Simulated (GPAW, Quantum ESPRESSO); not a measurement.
The O K edge of atom 5 in CaTiO3 (perovskite at 1598 K, I4/mcm), with 2 Ti at 1.95 Å (bent, 170°, site symmetry m2m), was computed in 2 ways: full core hole (charged cell) and no core hole. Program and functional: Quantum ESPRESSO XSpectra, LDA, Lorentzian half width 0.3 eV up to 4 eV, rising linearly to 2.5 eV at 25 eV; cells of 10 atoms.

Each run is counted from its own lowest empty level or Fermi level and scaled to a mean of 1 over its first 20 eV. (XSpectra's own axis starts at xe0, in the gap; it has been shifted.)

| E (eV) | run 1 | run 2 |
| --- | --- | --- |
| -2.0 | 0.04 | 0.04 |
| -1.5 | 0.05 | 0.05 |
| -1.0 | 0.07 | 0.07 |
| -0.5 | 0.10 | 0.10 |
| 0.0 | 0.18 | 0.19 |
| 0.5 | 0.41 | 0.44 |
| 1.0 | 0.79 | 0.99 |
| 1.5 | 1.36 | 1.39 |
| 2.0 | 1.59 | 0.86 |
| 2.5 | 0.73 | 0.58 |
| 3.0 | 0.55 | 0.80 |
| 3.5 | 0.80 | 1.12 |
| 4.0 | 1.20 | 1.43 |
| 4.5 | 1.80 | 2.01 |
| 5.0 | 2.05 | 2.09 |
| 5.5 | 1.79 | 1.51 |
| 6.0 | 1.47 | 1.04 |
| 6.5 | 1.24 | 0.79 |
| 7.0 | 1.06 | 0.75 |
| 7.5 | 0.95 | 0.79 |
| 8.0 | 0.83 | 0.81 |
| 8.5 | 0.79 | 0.85 |
| 9.0 | 0.82 | 0.92 |
| 9.5 | 0.86 | 0.98 |
| 10.0 | 0.88 | 1.01 |
| 10.5 | 0.89 | 1.01 |
| 11.0 | 0.92 | 1.01 |
| 11.5 | 0.94 | 1.04 |
| 12.0 | 0.96 | 1.10 |
| 12.5 | 0.98 | 1.18 |
| 13.0 | 1.03 | 1.25 |
| 13.5 | 1.10 | 1.28 |
| 14.0 | 1.17 | 1.24 |
| 14.5 | 1.20 | 1.15 |
| 15.0 | 1.15 | 1.03 |
| 15.5 | 1.04 | 0.91 |
| 16.0 | 0.93 | 0.83 |
| 16.5 | 0.84 | 0.78 |
| 17.0 | 0.78 | 0.75 |
| 17.5 | 0.75 | 0.74 |
| 18.0 | 0.73 | 0.74 |
| 18.5 | 0.73 | 0.75 |
| 19.0 | 0.74 | 0.77 |
| 19.5 | 0.76 | 0.80 |
| 20.0 | 0.77 | 0.82 |
| 20.5 | 0.78 | 0.82 |
| 21.0 | 0.78 | 0.82 |
| 21.5 | 0.76 | 0.80 |
| 22.0 | 0.74 | 0.77 |
| 22.5 | 0.71 | 0.74 |
| 23.0 | 0.69 | 0.71 |
| 23.5 | 0.66 | 0.68 |
| 24.0 | 0.63 | 0.66 |
| 24.5 | 0.61 | 0.63 |
| 25.0 | 0.58 | 0.61 |
| 25.5 | 0.57 | 0.60 |
| 26.0 | 0.56 | 0.59 |
| 26.5 | 0.55 | 0.59 |
| 27.0 | 0.55 | 0.59 |
| 27.5 | 0.54 | 0.60 |
| 28.0 | 0.54 | 0.61 |
| 28.5 | 0.55 | 0.62 |
| 29.0 | 0.55 | 0.63 |
| 29.5 | 0.54 | 0.64 |
| 30.0 | 0.54 | 0.65 |
| 30.5 | 0.54 | 0.66 |
| 31.0 | 0.54 | 0.67 |
| 31.5 | 0.55 | 0.68 |
| 32.0 | 0.55 | 0.69 |

Q: Which run is which?

Run 1: no core hole (area from −2 to 6 eV 7.1, main maxima 1.9 eV (1.70), 5.0 eV (2.06), 14.4 eV (1.21) and 20.6 eV (0.78)). Run 2: full core hole (charged cell) (area from −2 to 6 eV 7.1, main maxima 1.4 eV (1.47), 4.8 eV (2.18), 13.5 eV (1.28) and 20.5 eV (0.82)). With each curve scaled to its own mean, the area from −2 to 6 eV with the hole is 7.1 against 7.1, and the centre of weight from −1 to 20 eV moves by +0.1 eV (first and strongest maxima below 20 eV: 1.9 eV (1.70), 5.0 eV (2.06) and 14.4 eV (1.21) without the hole, 1.4 eV (1.47), 4.8 eV (2.18) and 13.5 eV (1.28) with it); the shape changes all the same, by 19 % r.m.s.

Wall times in the study that this comes from, which may hold more runs than are used here (LDA, CaTiO3, 10 atoms, cutoff 52 Ry), on shared hosts:

| program | run | k-mesh | core hole | hardware | wall time |
| --- | --- | --- | --- | --- | --- |
| Quantum ESPRESSO's pw.x | SCF | 7×7×7 | – | 4 MPI ranks of Arm Neoverse V2 | 2.5 min |
| Quantum ESPRESSO's xspectra.x | a stored spectrum broadened anew | 6×6×6 | – | 1 thread of Arm Neoverse V2 | 5.5 s |
| Quantum ESPRESSO's pw.x | SCF | 5×5×5 | FCH | 4 MPI ranks of Arm Neoverse V2 | 69 s |
| Quantum ESPRESSO's xspectra.x | a stored spectrum broadened anew | 6×6×6 | FCH | 1 thread of Arm Neoverse V2 | 5.3 s |

Each time is that of one step. Some steps read the files of earlier runs, which need not all be listed here.

[Hosts, paths, dates, database ids (printed as entryN), source tags and the programs' standing remarks are cut or masked in the printed files.]

[Lists of maxima count a maximum above −3 eV only where it reaches 4 % of the highest in the window and stands out from its surroundings by 2 % of it (1.5 % where it reaches 55 %); shoulders and weaker maxima are passed over, and of the rest the first, up to two pre-edge ones and the few strongest are named.]

[This study's Quantum ESPRESSO runs used version 7.5.]
